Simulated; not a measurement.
# The interstitial B_i (void) in AlN (F-43m) at charge +1, part 2 of 2

One charge state (+1) of a interstitial in AlN (F-43m), run in a cell of 54 host atoms with 1 B put in.

Plane-wave PAW DFT, r2SCAN; relaxation and single points of a defect supercell at fixed charge in a uniform background.

So far. Step 2 (Relaxing the atoms, r2SCAN): Among the atoms that came to bonding distance: N6–B55 1.50 Å (from 1.89); N14–B55 1.50 Å (from 1.89).

## (3) Single point

Level of this step: plane-wave PAW DFT, r2SCAN; single point of a charged defect supercell on the structure relaxed with r2SCAN; PAW set soft_1.

Defect states can disperse in a cell of this size, so the energy is taken again at a 2×2×2 shifted mesh, on the relaxed structure. This run also reports how far each state near the gap is spread.

The sampling is now a 2×2×2 shifted mesh.

qp1.point/input.yaml reads:

```yaml
crystal:
  checkpoint: "../qp1.relax.run"
  host: checkpoint
total_charge: 1
basis:
  ecutwfc: 500
  xc_grid: 2
hamiltonian:
  xc: r2scan
  pseudopotentials: { kind: paw, paw: { folder: soft_1 } }
kpoints:
  mp_grid: { grid: [2, 2, 2], shift: [0.5, 0.5, 0.5] }
scf:
  occupations: { method: fermi_dirac, width: 0.01 }
  max_iter: 60
output:
  forces: true
  eigenvalues: true
  charged_corrections:
    epsilon: 4.64
    static_epsilon: 8.51
    defect_position: [0.166667, 0.833333, 0.833333]
  eigenstates: { localisation: true }
  populations: true
  band_densities: [{ bands: [v1, v1] }, { bands: [c1, c1] }]
  write_density: true
  write_potential: true
  volumetric_format: npy
  elf: true
checkpoint:
  read: "../qp1.relax.run"
  write: "../qp1.point.run"
  compress: false
  write_wavefunctions: false
  write_every: 100000
```

On the command line:

```sh
> dft run input.yaml --threads 4 --pin off --max-ram 7536MiB --backend cpu --events-out ev --progress --plain --runs-dir out
```

Numbers of over 12 decimals in the logs are rounded to 6 here.

Log:

```text
[...]
crystal.checkpoint: the structure is that of <dir>, a `relax` run, at its step 23: its result, under r2scan at a charge of 1 e; 55 atoms read, 0 with a starting moment; crystal.structure_sha256 for this input is
[...]
Crystal: 55 atoms, lattice volume = 563.102 Å³
Basis set: ecut = 500 eV, 14331 PW (Γ), exchange–correlation on 144×144×144 points (8 copies of the dense FFT grid, shifted against one another)
Bands: 164, of which v1, the nominal top of the filled ones, is band 109 counted from 1 (108 counted from 0)
Symmetry: 1 space group operations
[...]
k-points: 4 of 8 (time reversal used)
[...]
SCF iter   7: F=-25227.306063 eV  HF=-25227.306063 eV  |F-HF|=7.54e-9  |Δ(HF+E_count)|=   1.32e-8  Δρ=2.45e-6  dr2=2.58e-8  dr2_τ=4.17e-9  ethr=4.59e-11  ⟨swp⟩=16.8  Hψ=4636  notcnv=0
SCF 1 converged in 7 iterations: F = -25227.306063 eV  dr2 = 2.58e-8
[...]
SCF converged after 7 iterations
Free energy (F): -25227.306063 eV
[...]
Internal energy: -25227.306063 eV  (E = F + TS)
E sigma→0 (E₀):  -25227.306063 eV
Fermi energy:    10.016464 eV
[...]
--- Forces (eV/Å), atoms counted from 1 ---
  atom   1  Al     0.09034903     0.06310331     0.06293850
  atom   2  N     -0.12310918    -0.06592622    -0.06724351
  [... 2 atoms left out ...]
  atom   5  Al    -0.03124944    -0.00595174     0.06188053
  atom   6  N      0.01951964    -0.08337502     0.14231273
  [... 6 atoms left out ...]
  atom  13  Al    -0.03222997     0.06480437    -0.00496017
  atom  14  N      0.02019793     0.14338291    -0.08475884
  [... 3 atoms left out ...]
  atom  18  N     -0.03213920    -0.04363950    -0.04316731
  [... 4 atoms left out ...]
  atom  23  Al     0.03900250     0.02150236     0.02476931
  [... 7 atoms left out ...]
  atom  31  Al     0.03706799     0.02352377     0.02032626
  [... 3 atoms left out ...]
  atom  35  Al     0.03440723     0.04293099     0.04121340
  atom  36  N      0.01052494    -0.04117549    -0.04180269
  [... 18 atoms left out ...]
  atom  55  B      0.04361105    -0.00384331    -0.00444204
  max |Σ_I F_I| component: 1.30e-2 eV/Å
--- Charged-cell corrections in eV (Makov–Payne, q = +1.000 e, ε = 4.640 of the electrons, 8.510 with the ions) ---
[...]
E_corr1          = +0.542727  (monopole, q²α_M/2εL)
  F Makov-Payne    = n/a  (the rows are of the electrons' constant alone; dft place-levels tells what screens the charge)
[...]
--- Band table (eV) ---
[...]
[... further k-points left out ...]
--- Löwdin populations: 55 sites ---
  site symbol       q [e]
     0     Al      1.7843
     1      N      6.0489
  [... 2 atoms left out ...]
     4     Al      1.8606
     5      N      5.7716
  [... 6 atoms left out ...]
    12     Al      1.8606
    13      N      5.7716
  [... 3 atoms left out ...]
    17      N      6.0092
  [... 4 atoms left out ...]
    22     Al      1.8706
  [... 7 atoms left out ...]
    30     Al      1.8706
  [... 3 atoms left out ...]
    34     Al      1.8699
    35      N      6.0414
  [... 18 atoms left out ...]
    54      B      3.2309
  spilling = 0.008133 (of n_electrons = 218.000000)
--- Band densities, each state counted as filled ---
  window                                       electrons  max residual (eV)  cut levels
  bands: [v1, v1]                               2.000000             2.1e-9           0
  bands: [c1, c1]                               2.000000             2.1e-4           0
```

It took 47 s on 4 threads of Arm Neoverse V1, shared host; peak memory 2.5 GiB.

In the SCF lines HF is the Harris–Foulkes energy and dr2 the Hartree energy of the density residual, in eV; the loop may stop once dr2 is under the threshold and the program's other checks hold. Hψ counts applications of the Hamiltonian.

Under r2SCAN at a 2×2×2 shifted mesh the largest force component on this structure is 0.14 eV/Å, so it isn't at rest in these settings.

States next to the filling edge at the first k-point, on the run's own zero (eigenstates.tsv). The participation number counts the atoms that a state is spread over, of 55; bands count from 0.

| spin | band | energy (eV) | occupation | participation | largest share on | share |
| --- | --- | --- | --- | --- | --- | --- |
| both | 103 | 6.542 | 2.00 | 26.6 | N46 | 0.07 |
| both | 104 | 6.584 | 2.00 | 23.9 | N40 | 0.08 |
| both | 105 | 6.596 | 2.00 | 24.8 | N28 | 0.09 |
| both | 106 | 6.841 | 2.00 | 20.8 | N20 | 0.10 |
| both | 107 | 6.849 | 2.00 | 21.0 | N20 | 0.10 |
| both | 108 | 8.959 | 2.00 | 6.9 | B55 | 0.33 |
| both | 109 | 11.062 | 0.00 | 7.9 | B55 | 0.32 |
| both | 110 | 11.795 | 0.00 | 44.1 | Al1 | 0.07 |
| both | 111 | 12.001 | 0.00 | 46.8 | Al11 | 0.04 |
| both | 112 | 12.039 | 0.00 | 47.8 | Al17 | 0.04 |
| both | 113 | 12.150 | 0.00 | 49.0 | Al1 | 0.03 |

Under r2SCAN at the first k-point of a 2×2×2 shifted mesh, the highest filled state is spread over 7 of 55 atoms, and the lowest empty one, 2.10 eV above it, is spread over 8 of 55 atoms.

Valence electrons by atom (Löwdin), nearest atoms first, with the excess over far atoms of the same element, which can also hold differences between inequivalent host sites (the log counts sites from 0):

| atom | distance from the centre (Å) | electrons | excess |
| --- | --- | --- | --- |
| B55 | 1.06 | 3.231 | - |
| N14 | 1.72 | 5.772 | -0.264 |
| N6 | 1.72 | 5.772 | -0.264 |
| N36 | 1.93 | 6.041 | 0.006 |
| N18 | 2.09 | 6.009 | -0.027 |
| Al31 | 2.20 | 1.871 | -0.006 |
| Al23 | 2.20 | 1.871 | -0.006 |
| Al13 | 2.24 | 1.861 | -0.016 |

Smooth density of the highest filled band in the ac plane at fractional y = 0.833, through the centre, with atoms of N within 0.45 Å of it.

Ten steps, logarithmic in the rise over the least value, from '_' (0.00 Å⁻³) to '@' (0.32 Å⁻³), each cell a mean:
```
##==++--__::::..____________________..::....++##%%@@
@@##==--..__....____________________________==##%%@@
@@@@++::..__________________________________::++##@@
%%%%**--______________________________________::==**
==++==::________________________________________..::
----::__________________________________________..::
++**++--..______________________________________..::
--++++==::..______________________________________..
__..::::....________________________________________
____________________________________________________
____________________________________________________
____________________________________________________
____________________________________________________
____________________________________________________
____________________________________________________
....____________________..__________________________
......______________________________________________
____________________________________________________
____________________________________________________
__......____________________________________________
__::----::__________________________....________....
--::====--::____....______________..----..__....__::
++++==++==--..____..______________..====::..--==--..
--**++------::..__..________________::==--..==**##++
```
Columns run along a (9.3 Å), rows up along c (9.3 Å). Atoms in or near the plane, at fractional coordinates: N at (0.09, 0.06).

Smooth density of the lowest empty band in the ac plane at fractional y = 0.833, through the centre, with atoms of N within 0.45 Å of it.

Values in Å⁻³, 13 rows by 16 columns, each cell a mean:
```
0.03 0.03 0.01 0.00 0.00 0.00 0.00 0.00 0.00 0.00 0.00 0.00 0.00 0.00 0.00 0.01
0.09 0.21 0.09 0.02 0.00 0.00 0.00 0.00 0.00 0.00 0.00 0.00 0.00 0.00 0.00 0.01
0.01 0.06 0.07 0.03 0.00 0.00 0.00 0.00 0.00 0.00 0.00 0.00 0.00 0.00 0.00 0.00
0.01 0.01 0.01 0.01 0.00 0.00 0.00 0.00 0.00 0.00 0.00 0.00 0.00 0.00 0.00 0.00
0.00 0.01 0.00 0.00 0.00 0.00 0.00 0.00 0.00 0.00 0.00 0.00 0.00 0.00 0.00 0.00
0.00 0.00 0.00 0.00 0.00 0.00 0.00 0.00 0.00 0.00 0.00 0.00 0.00 0.00 0.00 0.00
0.00 0.00 0.00 0.00 0.00 0.00 0.00 0.00 0.00 0.00 0.00 0.00 0.00 0.00 0.00 0.00
0.00 0.00 0.00 0.00 0.00 0.00 0.00 0.00 0.00 0.00 0.00 0.00 0.00 0.00 0.00 0.00
0.00 0.00 0.00 0.00 0.00 0.00 0.00 0.00 0.00 0.00 0.00 0.00 0.00 0.00 0.01 0.01
0.02 0.00 0.00 0.00 0.00 0.00 0.00 0.00 0.00 0.00 0.00 0.00 0.00 0.00 0.01 0.02
0.03 0.01 0.00 0.00 0.00 0.00 0.00 0.00 0.00 0.00 0.00 0.00 0.00 0.00 0.01 0.02
0.03 0.03 0.01 0.00 0.00 0.00 0.00 0.00 0.00 0.00 0.00 0.00 0.00 0.00 0.00 0.00
0.01 0.01 0.00 0.00 0.00 0.00 0.00 0.00 0.00 0.00 0.00 0.00 0.00 0.00 0.01 0.01
```
Columns run along a (9.3 Å), rows up along c (9.3 Å). Atoms in or near the plane, at fractional coordinates: N at (0.09, 0.06).

ELF in the ac plane at fractional y = 0.833, through the centre, with atoms of N within 0.45 Å of it. It is the smooth field of the valence electrons, not physical close to the nuclei.

Ten even steps from '0' (0.02) to '9' (0.91), each cell a mean:
```
67987521367776311467753488
84675210013333100123321489
96332101210000001110000158
67421002552000014541000014
33320014787310026775200013
66421014899741026898620025
89863004799973015899862027
89986202689986214789974115
67876311357776311467774212
23443200113343100123432100
10110001210000002210000011
53100003553000014541000025
87410015787410026876200037
99851015899741026898620037
89985114799974016899862037
89987312689986214789874115
67876411367776311467775213
23444210113443100123443101
11010001210000001110000012
53100013653000014542000025
88620015787410026886200036
88873015899841026898620026
87787214799974016899841115
78788512689986214789852344
```
Columns run along a (9.3 Å), rows up along c (9.3 Å). Atoms in or near the plane, at fractional coordinates: N at (0.09, 0.06).

From the caveats of place-levels on the r2SCAN run of this state at a 2×2×2 shifted mesh, each cut to its opening words:

- charge +1: it parts from the run at its places by a charge that spreads by about 1.7 Å along one vector (1.3 Å or more is wide), by the spins about the atoms, where the [...]
- charge +1: its alignment with the host at atomic sites is doubtful: the mean over the far sites moves by -0.1728 eV from their farther parts to their nearer, more than [...]
- charge +1: the far atoms show a dipole or second moment of the defect's charge, for which the correction takes or leaves out 0.274 eV: further moments aren't read, and [...]

## (4) Results

```
charge                                                                 : +1
total moment                                                           : none, the run has no spin polarisation
energy gained in the first finished relaxation of this state as set up : 5.02 eV, from the start as set up
largest displacement from the places given at the start                : 1.05 Å
neighbours of B55                                                      : N 1.50, N 1.50, Al 1.98, Al 2.03, Al 2.03, N 2.40 Å
highest filled state at the first k-point                              : spread over 7 of 55 atoms
lowest empty state at the first k-point                                : 2.10 eV above it, spread over 8 of 55 atoms
```

**Reading.** At charge +1 the cell relaxes by 5.02 eV from its start (a figure that depends in part on that start) in its first finished relaxation; after the last one (r2SCAN) atoms stand up to 1.05 Å from the places given at the start; at the first k-point the highest filled state is spread over 7 of 55 atoms and the lowest empty one lies 2.10 eV above it. place-levels (r2SCAN) holds charge +1 at 0 μB, and puts (+2/+1) at 2.78 eV and (+1/0) at 3.48 eV (no change of the lowest state) above the valence top, with a gap of 3.92 eV. The energy fell by 5.020 eV from the randomly displaced start; against the sites as typed, B55 ends farthest off, by 1.05 Å, once the mean shift is taken out. B55 ends 1.06 Å from where it was put, so the defect's name tells the start alone. Against a neutral run at the same places, place-levels reads the difference in charge as wide (1.67 Å where it is widest against the cell, wide from 1.31 Å); the carrier so read can be that of either run. What this leaves open: r2SCAN makes the gap too small and tends to spread out bound carriers; force components of up to 0.14 eV/Å remain in a run at the final settings.

[Logs are printed without paths, hosts, clocks, repeated set-up lines and the standing remarks that a program may print on its own settings, such as how far it seeks lower states.]

[Hosts, paths, dates, database ids (printed as entryN), source tags and the programs' standing remarks are cut or masked in the printed files.]

[A defect's name tells the site on which it was built; relaxed atoms can leave that site.]

[For some hosts the program warned that the k-mesh of the response run may be too coarse for force constants and the static dielectric constant; such warnings are not shown here.]
